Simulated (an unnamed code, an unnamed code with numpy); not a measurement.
# CdSe: band edges against volume, part 3 of 3

How does the volume move the gap of CdSe? The cell was relaxed beforehand at this level; its volume lies 6.3 % under that of the starting entry.

unnamed code; DFT LDA, scalar-relativistic, plane waves, PAW.

So far, gap on the ground-state mesh (eV): step 2 (tighter thresholds) 0.405; step 3 (another volume, V/V0 1.06) 0.289; step 5 (curvature at the band edges, V/V0 1.06) 0.289; step 8 (curvature at the band edges, V/V0 1.03) 0.346; step 11 (curvature at the band edges, V/V0 0.97) 0.465.

## Step 14: Effective masses, V/V0 0.94

Contents of input.yaml:

```yaml
crystal:
  lattice:
    - [0.0, 2.9425796084, 2.9425796084]
    - [2.9425796084, 0.0, 2.9425796084]
    - [2.9425796084, 2.9425796084, 0.0]
  atoms:
    - { symbol: Cd, position: [0.0, 0.0, 0.0] }
    - { symbol: Se, position: [0.25, 0.25, 0.25] }
kpoints:
  mp_grid: { grid: [10, 10, 10] }
hamiltonian:
  xc: lda
scf:
  occupations: { method: gaussian, width: 0.01 }
  n_extra_bands: 8
output:
  eigenvalues: true
  eigenstates:
    kpoints:
      - [0.0, 0.0, 0.0]
      - [0.0, 0.003746609, 0.003746609]
      - [0.003746609, 0.0, 0.003746609]
      - [0.003746609, 0.003746609, 0.0]
      - [0.002649252, 0.002649252, 0.005298505]
      - [-0.002649252, 0.002649252, 0.0]
      - [0.002649252, 0.005298505, 0.002649252]
      - [-0.002649252, 0.0, 0.002649252]
      [... 98 more points cut here ...]
checkpoint:
  read: start.run
  write: ck
  compress: false
  write_wavefunctions: false
  write_every: 100000
```

Started as:

```bash
> dft run input.yaml --threads 4 --pin off --max-ram 8192MiB --backend cpu --events-out ev --progress --plain --runs-dir out
```

Numbers of over 12 decimals in the logs are rounded to 6 here.

Output:

```text
[...]
Crystal: 2 atoms, lattice volume = 50.958 Å³
Basis set: ecut = 420 eV, 965 PW (Γ)
Bands: 26, of which v1, the nominal top of the filled ones, is band 18 counted from 1 (17 counted from 0)
Symmetry: 24 space group operations
[...]
k-points: 47 of 1000 (time reversal used)
[...]
--- Band table (eV; the first three rows and the last of 47) ---
  k-point 0: bands = [... 14 lower, 0.8396, 8.6746, 8.6746, 8.6746, 9.2009, 14.4712, 14.4712, 14.4712, ... 4 higher]
  k-point 1: bands = [... 14 lower, 0.8383, 7.6395, 8.5720, 8.5720, 10.0535, 14.3128, 14.6279, 14.6279, ... 4 higher]
  k-point 2: bands = [... 14 lower, 0.8383, 6.3172, 8.3229, 8.3229, 10.7591, 14.3486, 14.9434, 14.9434, ... 4 higher]
  k-point 46: bands = [... 14 lower, 1.4511, 4.0984, 5.9954, 6.0555, 13.2736, 13.7504, 15.6863, 16.3544, ... 4 higher]
[key lines of the parts left out:]
SCF converged after 2 iterations
Free energy (F): -13502.198121 eV
Fermi energy:    8.937843 eV
```

Run time: 2.7 s. Hardware: 4 threads of Arm Neoverse V2, shared host; peak memory 0.37 GiB; 10 s of CPU time.

Principal masses from central differences at 0.008 and 0.03 1/Å; none where several bands meet, where no mass tensor could be fitted or where the gap at the point is too small for a parabola. Band extrema:

```csv
band,point,k1,k2,k3,valleys in the zone,degeneracy,E - E_VBM (eV),direct gap there (eV),m1 (m_e),m2 (m_e),m3 (m_e),DOS mass of one valley (m_e),conductivity mass (m_e),non-parabolicity (1/eV)
conduction,Γ,0,0,0,1,1,0.5264,0.5264,0.0497,0.0497,0.0497,0.0497,0.0497,1.8
valence,Γ,0,0,0,1,3,0,0.5264,-,-,-,-,-,-
```

At V/V0 = 0.94 the gap is 0.53 eV, from Γ to Γ, against 0.46 eV (Γ to Γ) at 0.97.

## Step 15: Another volume, V/V0 0.9

The next volume of the series.

The cell differs from the one that the last finished run ended in (a 4.161 → 4.102 Å, b 4.161 → 4.102 Å, c 4.161 → 4.102 Å).

Contents of input.yaml:

```yaml
crystal:
  lattice:
    - [0.0, 2.9002344459, 2.9002344459]
    - [2.9002344459, 0.0, 2.9002344459]
    - [2.9002344459, 2.9002344459, 0.0]
  atoms:
    - { symbol: Cd, position: [0.0, 0.0, 0.0] }
    - { symbol: Se, position: [0.25, 0.25, 0.25] }
kpoints:
  mp_grid: { grid: [10, 10, 10] }
hamiltonian:
  xc: lda
scf:
  occupations: { method: gaussian, width: 0.02 }
output:
  forces: true
  stress: true
  eigenvalues: true
```

Output:

```text
[...]
Crystal: 2 atoms, lattice volume = 48.790 Å³
Basis set: ecut = 420 eV, 941 PW (Γ)
Bands: 22, of which v1, the nominal top of the filled ones, is band 18 counted from 1 (17 counted from 0)
Symmetry: 24 space group operations
[...]
k-points: 47 of 1000 (time reversal used)
[...]
--- Band table (eV; the first three rows and the last of 47) ---
  k-point 0: bands = [... 14 lower, 1.4092, 9.4022, 9.4022, 9.4022, 10.0118, 15.1789, 15.1789, 15.1789]
  k-point 1: bands = [... 14 lower, 1.4077, 8.3487, 9.2905, 9.2905, 10.8589, 15.0341, 15.3452, 15.3452]
  k-point 2: bands = [... 14 lower, 1.4076, 6.9605, 9.0202, 9.0202, 11.5591, 15.1098, 15.6769, 15.6769]
  k-point 46: bands = [... 14 lower, 2.0944, 4.5885, 6.4990, 6.5978, 13.9775, 14.6130, 16.4964, 17.1189]
[key lines of the parts left out:]
SCF converged after 6 iterations
Free energy (F): -13502.118239 eV
Fermi energy:    9.707376 eV
P = ⅓ Tr σ = 7.8070 GPa (78.070 kbar)
```

The job ended after 0.98 s (4 threads; peak memory 0.36 GiB).

The run ends at a pressure of 7.81 GPa.

## Step 16: Bands over the whole zone, V/V0 0.9

input.yaml, the sections that differ from step 15:

```yaml
kpoints:
  mp_grid: { grid: [10, 10, 10] }
  band_path:
    path:
      - [[0.0, 0.0, 0.0], [-0.5, -0.5, 0.0], [-0.375, -0.375, 0.25]]
      - [[-0.375, 0.0, 0.375], [0.0, 0.0, 0.0], [0.0, 0.0, 0.5], [-0.5, -0.25, 0.25], [-0.5, -0.5, 0.0]]
    npoints: 8
scf:
  occupations: { method: gaussian, width: 0.01 }
  n_extra_bands: 8
output:
  eigenvalues: true
  boltztrap: { nscf_kmesh: [14, 14, 14] }
checkpoint:
  read: start.run
  write: ck
  compress: false
  write_wavefunctions: false
  write_every: 100000
# crystal, hamiltonian: as in step 15
```

Output:

```text
[...]
Crystal: 2 atoms, lattice volume = 48.790 Å³
Basis set: ecut = 420 eV, 941 PW (Γ)
Bands: 26, of which v1, the nominal top of the filled ones, is band 18 counted from 1 (17 counted from 0)
Symmetry: 24 space group operations
[...]
k-points: 47 of 1000 (time reversal used)
[...]
--- Band table (eV; the first three rows and the last of 47) ---
  k-point 0: bands = [... 14 lower, 1.4092, 9.4021, 9.4021, 9.4021, 10.0118, 15.1788, 15.1788, 15.1788, ... 4 higher]
  k-point 1: bands = [... 14 lower, 1.4077, 8.3487, 9.2904, 9.2904, 10.8589, 15.0341, 15.3451, 15.3451, ... 4 higher]
  k-point 2: bands = [... 14 lower, 1.4076, 6.9604, 9.0201, 9.0201, 11.5590, 15.1098, 15.6769, 15.6769, ... 4 higher]
  k-point 46: bands = [... 14 lower, 2.0944, 4.5884, 6.4990, 6.5978, 13.9775, 14.6130, 16.4963, 17.1189, ... 4 higher]
[key lines of the parts left out:]
SCF converged after 2 iterations
Free energy (F): -13502.118239 eV
Fermi energy:    9.707050 eV
```

Wall time 3.1 s (4 threads); peak memory 0.36 GiB.

The electronic bands at the labelled points (eV, zero at the Fermi level of the run; v1 is the highest filled band, c1 the lowest empty one):

```csv
point,v3,v2,v1,c1,c2
Γ,-0.30,-0.30,-0.30,0.30,5.47
halfway,-3.20,-1.67,-1.67,3.01,3.73
X,-5.16,-2.73,-2.73,2.36,3.37
halfway,-5.15,-3.09,-2.61,2.70,3.82
U,-5.15,-3.57,-2.29,3.14,5.02
jump to K,-5.15,-3.57,-2.29,3.14,5.02
halfway,-3.73,-2.15,-0.87,3.06,5.37
Γ,-0.30,-0.30,-0.30,0.30,5.47
halfway,-3.44,-0.84,-0.84,2.01,5.68
L,-5.70,-1.30,-1.30,2.02,6.04
halfway,-5.37,-2.84,-1.92,3.73,4.88
W,-5.11,-3.25,-3.15,4.73,5.19
halfway,-5.14,-3.01,-2.94,3.22,4.09
X,-5.16,-2.73,-2.73,2.36,3.37
```

The electronic bands as a text plot (rows in eV, shown from -5.7 to 3.4 only):

```
    3.2 |     ++     +   ++     +                    +       +
    2.8 |       ++     ++                           +         +
    2.4 |    +    +++++          ++                            ++
    2.0 |                                   ++++++++
    1.7 |  ++                      ++      +
    1.3 |                                ++
    0.9 | +                          +  +
    0.5 |
    0.2 |+                            ++
   -0.2 |*                           ****
   -0.6 | ***                    *****   ***
   -1.0 | *                     *  ***  *   ***
   -1.4 |    *                ** **            ******
   -1.7 |  ** **            **           **         ***
   -2.1 |       **        **    *  **                  *
   -2.5 |    *    ***  ***                 *         *  *
   -2.9 |            **       ** **                   *  *   ****
   -3.2 |     **       **   **                         ******
   -3.6 |                ***    *           *
   -4.0 |       **
   -4.4 |         *           **             **
   -4.8 |                   **
   -5.1 |          *********                   *       **********
   -5.5 |                                       *******
         Γ           X  U|K            Γ         L        W     X
```

On this path the gap is direct, 0.61 eV, with the valence top at Γ and the conduction bottom at Γ.

## Step 17: Curvature at the band edges, V/V0 0.9

input.yaml, the sections that differ from step 16:

```yaml
kpoints:
  mp_grid: { grid: [10, 10, 10] }
output:
  eigenvalues: true
  eigenstates:
    kpoints:
      - [0.0, 0.0, 0.0]
      - [0.0, 0.003692693, 0.003692693]
      - [0.003692693, 0.0, 0.003692693]
      - [0.003692693, 0.003692693, 0.0]
      - [0.002611128, 0.002611128, 0.005222257]
      - [-0.002611128, 0.002611128, 0.0]
      - [0.002611128, 0.005222257, 0.002611128]
      - [-0.002611128, 0.0, 0.002611128]
      [... 98 more points cut here ...]
# crystal, hamiltonian, scf, checkpoint: as in step 16
```

Output:

```text
[...]
Crystal: 2 atoms, lattice volume = 48.790 Å³
Basis set: ecut = 420 eV, 941 PW (Γ)
Bands: 26, of which v1, the nominal top of the filled ones, is band 18 counted from 1 (17 counted from 0)
Symmetry: 24 space group operations
[...]
k-points: 47 of 1000 (time reversal used)
[...]
--- Band table (eV; the first three rows and the last of 47) ---
  k-point 0: bands = [... 14 lower, 1.4092, 9.4021, 9.4021, 9.4021, 10.0118, 15.1788, 15.1788, 15.1788, ... 4 higher]
  k-point 1: bands = [... 14 lower, 1.4077, 8.3487, 9.2904, 9.2904, 10.8589, 15.0341, 15.3451, 15.3451, ... 4 higher]
  k-point 2: bands = [... 14 lower, 1.4076, 6.9604, 9.0201, 9.0201, 11.5590, 15.1098, 15.6769, 15.6769, ... 4 higher]
  k-point 46: bands = [... 14 lower, 2.0944, 4.5884, 6.4990, 6.5978, 13.9775, 14.6130, 16.4963, 17.1189, ... 4 higher]
[key lines of the parts left out:]
SCF converged after 2 iterations
Free energy (F): -13502.118239 eV
Fermi energy:    9.707050 eV
```

Elapsed: 2.6 s, on 4 threads; peak memory 0.36 GiB.

Principal masses from central differences at 0.008 and 0.03 1/Å; none where several bands meet, where no mass tensor could be fitted or where the gap at the point is too small for a parabola. Band extrema:

```csv
band,point,k1,k2,k3,valleys in the zone,degeneracy,E - E_VBM (eV),direct gap there (eV),m1 (m_e),m2 (m_e),m3 (m_e),DOS mass of one valley (m_e),conductivity mass (m_e),non-parabolicity (1/eV)
conduction,Γ,0,0,0,1,1,0.6096,0.6096,0.0558,0.0558,0.0558,0.0558,0.0558,1.6
valence,Γ,0,0,0,1,3,0,0.6096,-,-,-,-,-,-
```

At V/V0 = 0.9 the gap is 0.61 eV, from Γ to Γ, against 0.53 eV (Γ to Γ) at 0.94.

## Step 18: Another volume, V/V0 0.85

The next volume of the series.

The cell differs from the one that the last finished run ended in (a 4.102 → 4.024 Å, b 4.102 → 4.024 Å, c 4.102 → 4.024 Å).

Contents of input.yaml:

```yaml
crystal:
  lattice:
    - [0.0, 2.8454999245, 2.8454999245]
    - [2.8454999245, 0.0, 2.8454999245]
    - [2.8454999245, 2.8454999245, 0.0]
  atoms:
    - { symbol: Cd, position: [0.0, 0.0, 0.0] }
    - { symbol: Se, position: [0.25, 0.25, 0.25] }
kpoints:
  mp_grid: { grid: [10, 10, 10] }
hamiltonian:
  xc: lda
scf:
  occupations: { method: gaussian, width: 0.02 }
output:
  forces: true
  stress: true
  eigenvalues: true
```

Output:

```text
[...]
Crystal: 2 atoms, lattice volume = 46.079 Å³
Basis set: ecut = 420 eV, 893 PW (Γ)
Bands: 22, of which v1, the nominal top of the filled ones, is band 18 counted from 1 (17 counted from 0)
Symmetry: 24 space group operations
[...]
k-points: 47 of 1000 (time reversal used)
[...]
--- Band table (eV; the first three rows and the last of 47) ---
  k-point 0: bands = [... 14 lower, 2.1840, 10.4172, 10.4172, 10.4172, 11.1317, 16.1542, 16.1542, 16.1542]
  k-point 1: bands = [... 14 lower, 2.1821, 9.3360, 10.2922, 10.2922, 11.9713, 16.0298, 16.3339, 16.3339]
  k-point 2: bands = [... 14 lower, 2.1817, 7.8582, 9.9917, 9.9917, 12.6599, 16.1611, 16.6881, 16.6881]
  k-point 46: bands = [... 14 lower, 2.9763, 5.2724, 7.1961, 7.3545, 14.9520, 15.7862, 17.6085, 18.1850]
[key lines of the parts left out:]
SCF converged after 6 iterations
Free energy (F): -13501.938156 eV
Fermi energy:    10.774737 eV
P = ⅓ Tr σ = 13.7733 GPa (137.733 kbar)
```

Elapsed: 0.99 s, on 4 threads; peak memory 0.36 GiB; 3.4 s of CPU time.

The run ends at a pressure of 13.77 GPa.

## Step 19: Bands over the whole zone, V/V0 0.85

input.yaml, the sections that differ from step 18:

```yaml
kpoints:
  mp_grid: { grid: [10, 10, 10] }
  band_path:
    path:
      - [[0.0, 0.0, 0.0], [-0.5, -0.5, 0.0], [-0.375, -0.375, 0.25]]
      - [[-0.375, 0.0, 0.375], [0.0, 0.0, 0.0], [0.0, 0.0, 0.5], [-0.5, -0.25, 0.25], [-0.5, -0.5, 0.0]]
    npoints: 8
scf:
  occupations: { method: gaussian, width: 0.01 }
  n_extra_bands: 8
output:
  eigenvalues: true
  boltztrap: { nscf_kmesh: [14, 14, 14] }
checkpoint:
  read: start.run
  write: ck
  compress: false
  write_wavefunctions: false
  write_every: 100000
# crystal, hamiltonian: as in step 18
```

Output:

```text
[...]
Crystal: 2 atoms, lattice volume = 46.079 Å³
Basis set: ecut = 420 eV, 893 PW (Γ)
Bands: 26, of which v1, the nominal top of the filled ones, is band 18 counted from 1 (17 counted from 0)
Symmetry: 24 space group operations
[...]
k-points: 47 of 1000 (time reversal used)
[...]
--- Band table (eV; the first three rows and the last of 47) ---
  k-point 0: bands = [... 14 lower, 2.1840, 10.4171, 10.4171, 10.4171, 11.1316, 16.1541, 16.1541, 16.1541, ... 4 higher]
  k-point 1: bands = [... 14 lower, 2.1821, 9.3359, 10.2921, 10.2921, 11.9712, 16.0297, 16.3338, 16.3338, ... 4 higher]
  k-point 2: bands = [... 14 lower, 2.1817, 7.8581, 9.9916, 9.9916, 12.6598, 16.1610, 16.6880, 16.6880, ... 4 higher]
  k-point 46: bands = [... 14 lower, 2.9763, 5.2723, 7.1960, 7.3544, 14.9520, 15.7861, 17.6084, 18.1849, ... 4 higher]
[key lines of the parts left out:]
SCF converged after 2 iterations
Free energy (F): -13501.938156 eV
Fermi energy:    10.774401 eV
```

Run time: 3 s. Hardware: 4 threads; peak memory 0.37 GiB.

## Step 20: Curvature at the band edges, V/V0 0.85

input.yaml, the sections that differ from step 19:

```yaml
kpoints:
  mp_grid: { grid: [10, 10, 10] }
output:
  eigenvalues: true
  eigenstates:
    kpoints:
      - [0.0, 0.0, 0.0]
      - [0.0, 0.003623003, 0.003623003]
      - [0.003623003, 0.0, 0.003623003]
      - [0.003623003, 0.003623003, 0.0]
      - [0.00256185, 0.00256185, 0.0051237]
      - [-0.00256185, 0.00256185, 0.0]
      - [0.00256185, 0.0051237, 0.00256185]
      - [-0.00256185, 0.0, 0.00256185]
      [... 98 more points cut here ...]
# crystal, hamiltonian, scf, checkpoint: as in step 19
```

Output:

```text
[...]
Crystal: 2 atoms, lattice volume = 46.079 Å³
Basis set: ecut = 420 eV, 893 PW (Γ)
Bands: 26, of which v1, the nominal top of the filled ones, is band 18 counted from 1 (17 counted from 0)
Symmetry: 24 space group operations
[...]
k-points: 47 of 1000 (time reversal used)
[...]
--- Band table (eV; the first three rows and the last of 47) ---
  k-point 0: bands = [... 14 lower, 2.1840, 10.4171, 10.4171, 10.4171, 11.1316, 16.1541, 16.1541, 16.1541, ... 4 higher]
  k-point 1: bands = [... 14 lower, 2.1821, 9.3359, 10.2921, 10.2921, 11.9712, 16.0297, 16.3338, 16.3338, ... 4 higher]
  k-point 2: bands = [... 14 lower, 2.1817, 7.8581, 9.9916, 9.9916, 12.6598, 16.1610, 16.6880, 16.6880, ... 4 higher]
  k-point 46: bands = [... 14 lower, 2.9763, 5.2723, 7.1960, 7.3544, 14.9520, 15.7861, 17.6084, 18.1849, ... 4 higher]
[key lines of the parts left out:]
SCF converged after 2 iterations
Free energy (F): -13501.938156 eV
Fermi energy:    10.774401 eV
```

Wall time 2.5 s (4 threads); peak memory 0.36 GiB; 9.3 s of CPU time.

Principal masses from central differences at 0.008 and 0.03 1/Å; none where several bands meet, where no mass tensor could be fitted or where the gap at the point is too small for a parabola. Band extrema:

```csv
band,point,k1,k2,k3,valleys in the zone,degeneracy,E - E_VBM (eV),direct gap there (eV),m1 (m_e),m2 (m_e),m3 (m_e),DOS mass of one valley (m_e),conductivity mass (m_e),non-parabolicity (1/eV)
conduction,Γ,0,0,0,1,1,0.7145,0.7145,0.0632,0.0632,0.0632,0.0632,0.0632,1.4
valence,Γ,0,0,0,1,3,0,0.7145,-,-,-,-,-,-
```

At V/V0 = 0.85 the gap is 0.71 eV, from Γ to Γ, against 0.61 eV (Γ to Γ) at 0.9.

## Step 21: The series

This step: DFT LDA, scalar-relativistic, plane waves, PAW (unnamed code with numpy post-processing).

Series, by row:

```csv
V/V0,pressure (GPa),gap (eV),VBM,CBM,electron conductivity mass (m_e),hole conductivity mass (m_e)
1.06,-2.95,0.2886,Γ,Γ,0.0307,0.789
1.03,-1.6,0.3459,Γ,Γ,0.0356,0.766
0.97,1.89,0.4649,Γ,Γ,0.045,0.712
0.94,4.14,0.5264,Γ,Γ,0.0497,0.687
0.9,7.81,0.6096,Γ,Γ,0.0558,0.649
0.85,13.77,0.7145,Γ,Γ,0.0632,0.606
```

Gap against pressure:

```csv
pressure (GPa),gap (eV)
-2.95,0.289
-1.60,0.346
1.89,0.465
4.14,0.526
7.81,0.610
13.77,0.715
```

## Step 22: Results

```yaml
v_v0_first_and_last: 1.06 and 0.85
pressure_gpa_first_and_last: -2.95 and 13.77
gap_ev_first_and_last: 0.2886 and 0.7145
electron_conductivity_mass_m_e_first_and_last: 0.0307 and 0.0632
hole_conductivity_mass_m_e_first_and_last: 0.789 and 0.606
```

A parabola through the 4 points from -3.0 to 4.1 GPa with the conduction minimum at Γ gives a gap of 0.40 eV and a slope of 35 meV/GPa at zero pressure. The gap opens with pressure over the whole range. A real crystal may change phase within this range. Semilocal functionals usually give gaps that are too small, and light masses that are too light along with them. Spin–orbit coupling is left out, which can shift and split bands of the heavier elements.

[Launcher and loader lines and one remark on files are left out of these logs.]

[Logs are printed without paths, hosts, clocks, repeated set-up lines and the standing remarks that a program may print on its own settings, such as how far it seeks lower states.]

[Hosts, paths, dates, database ids (printed as entryN), source tags and the programs' standing remarks are cut or masked in the printed files.]
